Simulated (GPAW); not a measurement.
# Na K ELNES/XANES of Na on a Li site in Li2ZrN2 from DFT, part 2 of 3

Aim: near-edge spectra at the defect, next to it and farther off in Na on a Li site in Li2ZrN2.

GPAW 26.7.0; X-ray absorption from dipole matrix elements to empty bands, plane-wave PAW PBE.

So far. Step 3 (Ground state of the crystal): The mesh shows a gap of 1.73 eV. The excited electron is kept all the same, which keeps the cell neutral.

**5. Spectrum with XCH, Na atom 13**

The holes are 6.3 Å apart. In GPAW the data set carries the hole's charge, so charge=0 means a charged cell and charge=-1 a neutral one. The excited electron is kept in the cell, where it fills the lowest empty states and screens the hole. After the field has converged, empty bands are computed with the density fixed and the dipole matrix elements are summed.

The absorber has 1 N at 2.12 Å and 3 N at 2.21 Å (distorted tetrahedral; the defect atom itself).

File xas.py:

```python
import numpy as np
from ase import Atoms
from ase.parallel import parprint, paropen
from gpaw import GPAW, PW, FermiDirac, Mixer, MixerDif, setup_paths
from gpaw.test import gen
setup_paths.insert(0, '.')
gen('Na', name='fch1s', xcname='PBE', corehole=(1, 0, 1), write_xml=True)
from gpaw.mpi import world
world.barrier()

atoms = Atoms('Zr4N8NaLi7',
    cell=[[-1.63915324, 2.83909668, 5.43381109],
     [1.63915324, -2.83909668, 5.43381109],
     [6.55661294, 0, 0]],
    scaled_positions=[[0.0023785, 0.0026245, 0.9981381],
     [0.5002599, 0.5049061, 0.9980102],
     [0.998067, 0.9967237, 0.5021617],
     [0.4983236, 0.4994265, 0.4995296],
     [0.431065, 0.768853, 0.1627137],
     [0.9445674, 0.2787914, 0.1663881],
     [0.4446948, 0.7820063, 0.6687838],
     [0.9502335, 0.2764067, 0.6686605],
     [0.5551797, 0.2274157, 0.3408036],
     [0.0675723, 0.715064, 0.3405915],
     [0.5532326, 0.2307027, 0.8231826],
     [0.0531777, 0.7229023, 0.8309348],
     [0.6278439, 0.9631284, 0.165537],
     [0.1437949, 0.4786643, 0.1655062],
     [0.6436901, 0.9772585, 0.6678008],
     [0.144388, 0.4763719, 0.6678016],
     [0.3475059, 0.031017, 0.3429982],
     [0.8736471, 0.5052311, 0.3428493],
     [0.3486362, 0.0328609, 0.8164055],
     [0.8586519, 0.5273463, 0.8317367]],
    pbc=True)
atoms.calc = calc = GPAW(legacy_gpaw=True, mode=PW(450, force_complex_dtype=True), xc='PBE', setups={12: 'fch1s'},
    kpts={'size': (3, 3, 3), 'gamma': True}, occupations=FermiDirac(0.04),
    charge=-1, mixer=Mixer(0.1, 5, 50), maxiter=150,
    convergence={'density': 0.0001, 'eigenstates': 1e-6}, txt='scf.txt')
energy = atoms.get_potential_energy() + calc.get_reference_energy()
ef = calc.get_fermi_level()
out = dict(energy=energy, fermi=ef, forces=atoms.get_forces().tolist())
parprint(f'all-electron energy {energy:.4f} eV, Fermi level {ef:.4f} eV')
ev = np.array([[calc.get_eigenvalues(k, s) for k in range(len(calc.get_ibz_k_points()))] for s in range(calc.get_number_of_spins())])
out['homo'], out['lumo'], out['counts'] = ev[ev < ef].max(), ev[ev > ef].min(), sorted(set((ev < ef).sum((0, 2)).tolist()))
out['filled'] = (ev[:, 0] < ef).sum(1).tolist()

from ase.units import Ha
from gpaw.xas import dipole_matrix_elements
nb = int(calc.get_number_of_electrons() / 2) + 116
top, nb = nb, nb + 8 + nb // 12
nscf = calc.fixed_density(kpts={'size': (4, 4, 3), 'gamma': True}, nbands=nb,
    convergence={'bands': top, 'eigenstates': 5e-3}, maxiter=60, txt='nscf.txt')
cell = atoms.cell.array
ops = [cell.T @ U.T @ np.linalg.inv(cell.T) for U in nscf.wfs.kd.symmetry.op_scc]
filled = [51]  # bands filled in the ground state, by spin
E = np.arange(-6, 28, 0.1)
fwhm = np.interp(E, [4, 25], [0.9, 3.5])
Y, X, zero, highest = 0, 0, 1e9, 1e9
for spin in range(nscf.get_number_of_spins()):
    wfs = nscf.wfs
    mine = wfs.bd.get_slice()  # this rank's bands
    A = dipole_matrix_elements(wfs.setups[12])
    eps = np.zeros((wfs.kd.nibzkpts, nb))
    d = np.zeros((3, A.shape[1], wfs.kd.nibzkpts, nb), complex)
    for kpt in wfs.kpt_u:
        if kpt.s == spin and 12 in kpt.P_ani:
            eps[kpt.k, mine] = kpt.eps_n * Ha
            d[:, :, kpt.k, mine] = (kpt.weight * wfs.nspins / 2) ** 0.5 * np.inner(A, kpt.P_ani[12])
    world.sum(eps)
    world.sum(d)
    T = np.einsum('amkn,bmkn->abkn', d, d.conj()).real
    T = sum(np.einsum('ai,ijkn,bj->abkn', R, T, R) for R in ops) / len(ops)
    empty = np.ones_like(eps, bool) & (np.arange(nb) >= filled[spin])
    zero, highest = min(zero, eps[empty].min()), min(highest, eps[:, top - 1].min())
    lines = [(eps, T, empty)] if spin == 0 else lines + [(eps, T, empty)]
for eps, T, empty in lines:
    f = np.einsum('aakn->akn', T).reshape(3, -1)
    x = eps.ravel() - zero
    w = np.interp(x, E, fwhm) / 2.35482
    g = np.exp(-0.5 * ((E[:, None] - x) / w) ** 2) / (w * (2 * np.pi) ** 0.5)
    Y = Y + (f * empty.ravel()) @ g.T
    X = X + (f * ~empty.ravel()) @ g.T
out.update(E=E.round(2).tolist(), xas=Y.tolist(), xes=X.tolist(), zero=zero, valid=highest - zero, nk=len(eps), nb=nb)
for i in range(0, len(E), 10):
    parprint(f'{E[i]:7.2f}', *(f'{v:10.3e}' for v in Y[:, i]))
import json
with paropen('out.json', 'w') as f:
    json.dump(out, f)
```

Launch:

```console
$ OMP_NUM_THREADS=1 mpirun -n 4 gpaw python xas.py
```

Numbers of over 12 decimals in the logs are rounded to 6 here.

Output:

```text
Input parameters:
  charge: -1
  convergence: {density: 0.0001,
                eigenstates: 1e-06}
  kpts: {gamma: True,
         size: (3, 3, 3)}
  maxiter: 150
  mixer: {backend: pulay,
          beta: 0.1,
          method: separate,
          nmaxold: 5,
          weight: 50}
  mode: {ecut: 450.000000,
         force_complex_dtype: True,
         name: pw}
  occupations: {fixmagmom: False,
                name: fermi-dirac,
                width: 0.04}
  setups: {12: fch1s}
  xc: PBE

Initialize ...

[... PAW data sets ...]

Reference energy: -408176.580948  # eV

Spin-paired calculation

[... convergence settings ...]
Symmetries present (total): 1
  [... symmetry matrices ...]

27 k-points: 3 x 3 x 3 Monkhorst-Pack grid
14 k-points in the irreducible part of the Brillouin zone
       k-points in crystal coordinates                weights
   0:     0.00000000    0.00000000    0.00000000          1/27
   1:     0.00000000    0.00000000    0.33333333          2/27
   2:     0.00000000    0.33333333   -0.33333333          2/27
   3:     0.00000000    0.33333333    0.00000000          2/27
   4:     0.00000000    0.33333333    0.33333333          2/27
   5:     0.33333333   -0.33333333   -0.33333333          2/27
   6:     0.33333333   -0.33333333    0.00000000          2/27
   7:     0.33333333   -0.33333333    0.33333333          2/27
   8:     0.33333333    0.00000000   -0.33333333          2/27
   9:     0.33333333    0.00000000    0.00000000          2/27
          ...
  13:     0.33333333    0.33333333    0.33333333          2/27

Wave functions: Plane wave expansion
  Cutoff energy: 450.000 eV
  Number of coefficients (min, max): 4346, 4393
  Pulay-stress correction: 0.000000 eV/Ang^3 (de/decut=0.000000)
  Using FFTW library
  Wavefunction extrapolation:
    Improved wavefunction reuse through dual PAW basis

Occupation numbers: Fermi-Dirac:
  width: 0.0400  # eV

Eigensolver
   Davidson(niter=2)

Densities:
  Coarse grid: 32*32*35 grid
  Fine grid: 64*64*70 grid
  Total Charge: 0.000000

Density mixing:
  Method: separate
  Backend: pulay
  Linear mixing parameter: 0.1
  old densities: 5
  Width of damping distribution: 1.1
  Damping of long wavelength oscillations: 50

[... Hamiltonian set-up ...]
Number of atoms: 20
Number of atomic orbitals: 119
Number of bands in calculation: 66
Number of valence electrons: 103
Bands to converge: occupied

... initialized

Initializing position-dependent things.

Density initialized from atomic densities
Creating initial wave functions:
  66 bands from LCAO basis set

                 Zr

            Nai     Lii
          N       N

            N       N    Zr
             N  Zr   N

               N       N
            Lii     Lii

                         Zr

Atomic positions and initial magnetic moments

Positions:
   0 Zr     6.544808   -0.000698    0.027185    ( 0.0000,  0.0000,  0.0000)
   1 Zr     6.551182   -0.013191    5.461882    ( 0.0000,  0.0000,  0.0000)
   2 Zr     3.290278    0.003814   10.839316    ( 0.0000,  0.0000,  0.0000)
   3 Zr     3.277030   -0.003131    5.421586    ( 0.0000,  0.0000,  0.0000)
   4 N      1.620537   -0.959013    6.520128    ( 0.0000,  0.0000,  0.0000)
   5 N     -0.000367    1.890202    6.647501    ( 0.0000,  0.0000,  0.0000)
   6 N      4.937862   -0.957660    6.665662    ( 0.0000,  0.0000,  0.0000)
[...]
17 Li     1.644040    1.045969    7.492564    ( 0.0000,  0.0000,  0.0000)
  18 Li     4.835251    0.896517    2.072983    ( 0.0000,  0.0000,  0.0000)
  19 Li     4.910315    0.940609    7.531252    ( 0.0000,  0.0000,  0.0000)

Unit cell:
           periodic     x           y           z      points  spacing
  1. axis:    yes   -1.639153    2.839097    5.433811    32     0.1573
  2. axis:    yes    1.639153   -2.839097    5.433811    32     0.1573
  3. axis:    yes    6.556613    0.000000    0.000000    35     0.1622

  Lengths:   6.346148   6.346148   6.556613
  Angles:   75.031317 104.968683  62.206526

Effective grid spacing dv^(1/3) = 0.1781

iter:   1  -145.608215
iter:   2  -138.106683   -0.49  -0.84
iter:   3  -131.869735   +0.03  -0.96
iter:   4  -131.992842   -1.12  -1.32
iter:   5  -132.468782   -1.54  -1.37
iter:   6  -132.288167   -0.77  -1.62
iter:   7  -132.126429   -2.16  -1.87
iter:   8  -131.975157   -2.19  -1.97
iter:   9  -131.971271   -3.08  -2.38
iter:  10  -131.956628c  -2.36  -2.45
iter:  11  -131.957894c  -3.21  -3.17
iter:  12  -131.957091c  -4.52  -3.11
iter:  13  -131.957134c  -5.06  -3.33
iter:  14  -131.957355c  -4.55  -3.51
iter:  15  -131.957180c  -5.60  -3.46
iter:  16  -131.957157c  -5.58  -3.67
iter:  17  -131.957183c  -6.06c -3.82
iter:  18  -131.957157c  -5.94  -4.03c
iter:  19  -131.957158c  -6.90c -4.44c

Converged after 19 iterations.

Dipole moment: (-1.084116, 0.084096, 2.561710) |e|*Ang

Energy contributions relative to reference atoms: (reference = -408176.580948)

Kinetic:       +114.343798
Potential:     -104.726707
External:        +0.000000
XC:            -141.747679
Entropy (-ST):   -0.020744
Local:           +0.183801
SIC:             +0.000000
--------------------------
Free energy:   -131.967530
Extrapolated:  -131.957158

Showing only first 2 kpts
 Kpt  Band  Eigenvalues  Occupancy
  0    49      7.02293    2.00000
  0    50      7.03985    2.00000
  0    51      8.81114    1.99572
  0    52      8.87248    1.98030

  1    49      6.47074    2.00000
  1    50      6.78280    2.00000
  1    51      9.26768    0.01024
[...]
Fermi level: 9.05690

No gap
No difference between direct/indirect transitions

Forces in eV/Ang:
  0 Zr   -0.38812   -0.40865    0.23533
  1 Zr   -0.54348   -0.13141    0.23245
  2 Zr    0.46070    0.27383    0.80520
  3 Zr    0.51935    0.30239    0.43866
  4 N     0.20656    0.11387    2.54641
  5 N     0.00597    0.00594    0.35242
  6 N    -0.14511    0.05158    0.21855
[...]
17 Li    0.00260    0.60618   -0.41269
 18 Li   -0.55357   -0.31645   -0.45965
 19 Li    0.00810    0.00254   -0.04856
Scalar-relativistic atomic PBE calculation for Na (Sodium, Z=11)
Core hole in 1s state (1s occupation: 1.0)
450 radial gridpoints.
|------------------------------------------------|
|------------------------------------------------|
[... the atom generator's iteration count ...]

Energy contributions:
-------------------------
Kinetic:     +122.289684
XC:           -11.448529
Potential:   -233.179989
-------------------------
Total:       -122.338834

state      eigenvalue         ekin         rmax
-----------------------------------------------
1s^1.0 :   -42.124703    58.961677        0.091
2s^2.0 :    -3.072703     8.096308        0.571
2p^6.0 :    -2.074951     7.714829        0.481
3s^1.0 :    -0.408253     0.846415        2.432
3p^0.0 :    -0.263061     0.602524        2.908
-----------------------------------------------
(units: Bohr and Hartree)

Generating PAW setup
Kinetic energy of the core from tauc = 75.276132
Cutoffs:
rc(s)=2.270
rc(p)=2.300
rc(d)=2.340
rc(vbar)=2.330
rc(comp)=2.230
rc(nct)=2.340

Kinetic energy of the core states: 75.154292
Charge: 1.0
Core electrons: 3.0
Valence electrons: 7.0
Pseudo-core charge: 0.071448
Shape function alpha=2.011
Pseudo-electron charge 1.438215
state    eigenvalue         norm
--------------------------------
3s(1) :    -0.408253     1.034723
*s    :     0.591747
2p(6) :    -2.074951     0.055341
3p(0) :    -0.263061     0.997546
*d    :     0.000000
--------------------------------

Diagonalizing with gridspacing h=0.050

state   all-electron     PAW
-------------------------------
3s:      -0.408253    -0.408321
2p:      -2.074951    -2.075170
*d:                   -0.106538
*f:                   -0.024656
-------------------------------
all-electron energy -408308.5381 eV, Fermi level 9.0569 eV
[...]
25.00  6.449e-06  6.532e-06  5.939e-06
  26.00  6.514e-06  6.701e-06  5.789e-06
  27.00  6.804e-06  7.051e-06  5.648e-06
```

The job ended after 2.6 min (4 MPI ranks of Arm Neoverse V1, shared host; peak memory 0.52 GiB).

The Na K spectrum, Na atom 13, excited-electron core hole (neutral cell) (energy from the bottom of the conduction band, which holds the excited electron; intensity scaled to a mean of 1 over the first 20 eV):

| E (eV) | isotropic | ε ∥ x | ε ∥ y | ε ∥ z |
| --- | --- | --- | --- | --- |
| -2.0 | 0.00 | 0.00 | 0.00 | 0.00 |
| -1.5 | 0.00 | 0.00 | 0.00 | 0.00 |
| -1.0 | 0.00 | 0.00 | 0.00 | 0.00 |
| -0.5 | 0.02 | 0.01 | 0.01 | 0.03 |
| 0.0 | 0.11 | 0.07 | 0.08 | 0.17 |
| 0.5 | 0.24 | 0.18 | 0.18 | 0.37 |
| 1.0 | 0.32 | 0.26 | 0.28 | 0.42 |
| 1.5 | 0.33 | 0.33 | 0.32 | 0.32 |
| 2.0 | 0.52 | 0.56 | 0.54 | 0.46 |
| 2.5 | 0.62 | 0.67 | 0.69 | 0.50 |
| 3.0 | 0.69 | 0.83 | 0.91 | 0.34 |
| 3.5 | 1.02 | 1.34 | 1.43 | 0.28 |
| 4.0 | 0.98 | 1.36 | 1.34 | 0.24 |
| 4.5 | 0.74 | 0.95 | 0.90 | 0.36 |
| 5.0 | 0.90 | 0.96 | 0.94 | 0.79 |
| 5.5 | 1.26 | 1.26 | 1.26 | 1.27 |
| 6.0 | 1.41 | 1.40 | 1.38 | 1.45 |
| 6.5 | 1.26 | 1.27 | 1.20 | 1.31 |
| 7.0 | 1.10 | 1.14 | 1.06 | 1.11 |
| 7.5 | 1.13 | 1.20 | 1.15 | 1.04 |
| 8.0 | 1.20 | 1.26 | 1.27 | 1.07 |
| 8.5 | 1.22 | 1.25 | 1.29 | 1.11 |
| 9.0 | 1.27 | 1.35 | 1.38 | 1.08 |
| 9.5 | 1.32 | 1.48 | 1.51 | 0.97 |
| 10.0 | 1.24 | 1.45 | 1.46 | 0.82 |
| 10.5 | 1.08 | 1.26 | 1.27 | 0.71 |
| 11.0 | 0.98 | 1.09 | 1.12 | 0.74 |
| 11.5 | 0.99 | 1.02 | 1.06 | 0.89 |
| 12.0 | 1.00 | 0.98 | 1.00 | 1.03 |
| 12.5 | 0.99 | 0.92 | 0.93 | 1.12 |
| 13.0 | 0.98 | 0.88 | 0.87 | 1.19 |
| 13.5 | 1.02 | 0.87 | 0.87 | 1.31 |
| 14.0 | 1.12 | 0.93 | 0.95 | 1.48 |
| 14.5 | 1.26 | 1.06 | 1.09 | 1.63 |
| 15.0 | 1.39 | 1.19 | 1.21 | 1.76 |
| 15.5 | 1.49 | 1.29 | 1.29 | 1.89 |
| 16.0 | 1.52 | 1.30 | 1.28 | 1.98 |
| 16.5 | 1.45 | 1.22 | 1.19 | 1.95 |
| 17.0 | 1.29 | 1.08 | 1.04 | 1.76 |
| 17.5 | 1.09 | 0.92 | 0.89 | 1.47 |
| 18.0 | 0.91 | 0.80 | 0.77 | 1.17 |
| 18.5 | 0.79 | 0.72 | 0.70 | 0.93 |
| 19.0 | 0.71 | 0.67 | 0.66 | 0.79 |
| 19.5 | 0.66 | 0.64 | 0.64 | 0.71 |
| 20.0 | 0.64 | 0.62 | 0.63 | 0.67 |
| 20.5 | 0.64 | 0.63 | 0.64 | 0.65 |
| 21.0 | 0.64 | 0.65 | 0.65 | 0.63 |
| 21.5 | 0.65 | 0.67 | 0.67 | 0.62 |
| 22.0 | 0.66 | 0.68 | 0.68 | 0.60 |
| 22.5 | 0.66 | 0.69 | 0.69 | 0.60 |
| 23.0 | 0.66 | 0.70 | 0.69 | 0.60 |
| 23.5 | 0.66 | 0.69 | 0.69 | 0.61 |
| 24.0 | 0.65 | 0.68 | 0.68 | 0.61 |
| 24.5 | 0.64 | 0.66 | 0.67 | 0.61 |
| 25.0 | 0.64 | 0.65 | 0.66 | 0.60 |
| 25.5 | 0.64 | 0.65 | 0.66 | 0.59 |
| 26.0 | 0.64 | 0.66 | 0.68 | 0.59 |
| 26.5 | 0.65 | 0.67 | 0.70 | 0.58 |
| 27.0 | 0.66 | 0.69 | 0.71 | 0.57 |

Main maxima below 24 eV (height): 3.7 eV (1.07), 6.0 eV (1.41), 9.5 eV (1.32), 12.0 eV (1.00) and 15.9 eV (1.52). A K edge sees empty p states on the absorber.

The total-energy difference is 1081.31 eV. One term is added: -12.02 eV, since the hole is spin-paired here and a spin-polarised one costs that much less in the free atom (computed apart). The photon energy is then 1069.29 eV. The tabulated edge of the element is 1070.8 eV. The functional leaves an error of a few eV in such absolute values.

**6. Cell without a hole, the energy reference**

The absorbing element, whose data set is made anew, changes for the next run, so it gets a reference energy of its own.

File scf.py:

```python
import numpy as np
from ase import Atoms
from ase.parallel import parprint, paropen
from gpaw import GPAW, PW, FermiDirac, Mixer, MixerDif, setup_paths
from gpaw.test import gen
setup_paths.insert(0, '.')
gen('N', name='nch1s', xcname='PBE', corehole=(1, 0, 0), write_xml=True)
from gpaw.mpi import world
world.barrier()

atoms = Atoms('Zr4N8NaLi7',
    cell=[[-1.63915324, 2.83909668, 5.43381109],
     [1.63915324, -2.83909668, 5.43381109],
     [6.55661294, 0, 0]],
    scaled_positions=[[0.0023785, 0.0026245, 0.9981381],
     [0.5002599, 0.5049061, 0.9980102],
     [0.998067, 0.9967237, 0.5021617],
     [0.4983236, 0.4994265, 0.4995296],
     [0.431065, 0.768853, 0.1627137],
     [0.9445674, 0.2787914, 0.1663881],
     [0.4446948, 0.7820063, 0.6687838],
     [0.9502335, 0.2764067, 0.6686605],
     [0.5551797, 0.2274157, 0.3408036],
     [0.0675723, 0.715064, 0.3405915],
     [0.5532326, 0.2307027, 0.8231826],
     [0.0531777, 0.7229023, 0.8309348],
     [0.6278439, 0.9631284, 0.165537],
     [0.1437949, 0.4786643, 0.1655062],
     [0.6436901, 0.9772585, 0.6678008],
     [0.144388, 0.4763719, 0.6678016],
     [0.3475059, 0.031017, 0.3429982],
     [0.8736471, 0.5052311, 0.3428493],
     [0.3486362, 0.0328609, 0.8164055],
     [0.8586519, 0.5273463, 0.8317367]],
    pbc=True)
atoms.calc = calc = GPAW(legacy_gpaw=True, mode=PW(450, force_complex_dtype=True), xc='PBE', setups={10: 'nch1s'},
    kpts={'size': (3, 3, 3), 'gamma': True}, occupations=FermiDirac(0.02),
    charge=0, mixer=Mixer(0.1, 5, 50), maxiter=150,
    convergence={'density': 0.0001, 'eigenstates': 1e-6}, txt='scf.txt')
energy = atoms.get_potential_energy() + calc.get_reference_energy()
ef = calc.get_fermi_level()
out = dict(energy=energy, fermi=ef, forces=atoms.get_forces().tolist())
parprint(f'all-electron energy {energy:.4f} eV, Fermi level {ef:.4f} eV')
ev = np.array([[calc.get_eigenvalues(k, s) for k in range(len(calc.get_ibz_k_points()))] for s in range(calc.get_number_of_spins())])
out['homo'], out['lumo'], out['counts'] = ev[ev < ef].max(), ev[ev > ef].min(), sorted(set((ev < ef).sum((0, 2)).tolist()))
out['filled'] = (ev[:, 0] < ef).sum(1).tolist()
import json
with paropen('out.json', 'w') as f:
    json.dump(out, f)
```

Launch:

```console
$ OMP_NUM_THREADS=1 mpirun -n 4 gpaw python scf.py
```

Output:

```text
Input parameters:
  convergence: {density: 0.0001,
                eigenstates: 1e-06}
  kpts: {gamma: True,
         size: (3, 3, 3)}
  maxiter: 150
  mixer: {backend: pulay,
          beta: 0.1,
          method: separate,
          nmaxold: 5,
          weight: 50}
  mode: {ecut: 450.000000,
         force_complex_dtype: True,
         name: pw}
  occupations: {fixmagmom: False,
                name: fermi-dirac,
[...]
2s(2) :    -0.682897     1.073459
*s    :     0.317103
2p(3) :    -0.260504     0.953429
*p    :     0.739496
*d    :     0.000000
--------------------------------

Diagonalizing with gridspacing h=0.050

state   all-electron     PAW
-------------------------------
2s:      -0.682897    -0.683965
2p:      -0.260504    -0.262602
*d:                    0.047814
*f:                    0.075943
-------------------------------
all-electron energy -409389.8526 eV, Fermi level 7.5709 eV
[key lines of the parts left out:]
Converged after 17 iterations.
Dipole moment: (-0.261561, 0.413052, 1.812994) |e|*Ang
Free energy:   -123.670289
Fermi level: 7.57087
```

It took 47 s on 4 MPI ranks; peak memory 0.33 GiB; 3.1 min of CPU time.

Reference energy: -409389.853 eV with the cores included.

[end of part 2 of 3]

[Banner, clock and machine lines of the logs are left out without a mark of their own.]

[Logs are printed without paths, hosts, clocks, repeated set-up lines and the standing remarks that a program may print on its own settings, such as how far it seeks lower states.]

[Hosts, paths, dates, database ids (printed as entryN), source tags and the programs' standing remarks are cut or masked in the printed files.]

[Lists of maxima count a maximum above −3 eV only where it reaches 4 % of the highest in the window and stands out from its surroundings by 2 % of it (1.5 % where it reaches 55 %); shoulders and weaker maxima are passed over, and of the rest the first, up to two pre-edge ones and the few strongest are named.]
